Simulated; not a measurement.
System: BaTiO3 (P4mm).

The database entry behind the starting cell differs from later determinations by our own check (c/a about 0.6 % short), so it need not match the best structure at ambient conditions.

It takes space group P4mm (No. 99, tetragonal). The conventional cell has a = 4.000 Å, b = 4.000 Å, c = 4.018 Å, α = 90.00°, β = 90.00°, γ = 90.00°. Ba has 12 O at 2.79 to 2.88 Å nearest. Nearest to Ti lie 6 O at 1.89 to 2.13 Å. Nearest to O lie 2 Ti at 1.89 to 2.13 Å and 4 Ba at 2.83 Å. Nearest to O lie 2 Ti at 2.00 Å and 4 Ba at 2.79 to 2.88 Å. Farther neighbours and most contacts between anions are not listed.

```
Ba Ti O
1.0
     3.99980    0.00000    0.00000
     0.00000    3.99980    0.00000
     0.00000    0.00000    4.01800
Ba Ti O
1 1 3
Direct
  0.00000 0.00000 0.00000
  0.50000 0.50000 0.49000
  0.50000 0.50000 0.01900
  0.50000 0.00000 0.51700
  0.00000 0.50000 0.51700
```

The cell and positions come from the Crystallography Open Database and are kept as given unless a step says otherwise. Spin-orbit coupling is left out unless a run names it.

Gaps computed with an electronic-structure code without a self-energy: PBE 1.84 eV and HSE06 3.24 eV.

Estimate the G0W0@PBE gap with 6×6×6 mesh, 1081 empty bands, screening to 380 eV, hard PAW files.

About 3.36 eV: on its mesh the run moves the gap from 1.83 eV by +1.53 eV. Among the scalar-relativistic levels given, HSE06 is nearest (−0.12 eV). Bands and cutoff are finite, so the gap is not at the basis limit. The miss can reach some tenths of an eV and take either sign; the mesh is an error of its own. The many-body steps are scalar-relativistic: spin-orbit coupling is not in them.

Run times and hardware (BaTiO3, 5 atoms), all on 1 × NVIDIA H100 80GB HBM3 (shared by up to 3 runs) with 4 threads of AMD EPYC 7R13 (Zen 3), shared host:

| run | level | k-mesh | cutoff | empty bands | screening cutoff | frequencies | wall time |
| --- | --- | --- | --- | --- | --- | --- | --- |
| SCF and bands | PBE | 6×6×6 | 420 eV | – | – | – | 6.5 s |
| G0W0 | PBE | 6×6×6 | 930 eV | 1081 | 380 eV | contour deformation | 10 min |
| SCF and bands | HSE06 | 4×4×4 | 420 eV | – | – | – | 22 s |

[Paths, hosts, dates, memory and timing lines, banners, echoed tables and standing remarks are left out of the program output.]

[Logs are printed without paths, hosts, clocks, repeated set-up lines and the standing remarks that a program may print on its own settings, such as how far it seeks lower states.]

[Runs of the session that timed out or met a known fault of the program may be left out.]

[Cells called generated may have been cut or substituted from an entry of the Crystallography Open Database or the Materials Project.]

[Hosts, paths, dates, database ids (printed as entryN), source tags and the programs' standing remarks are cut or masked in the printed files.]
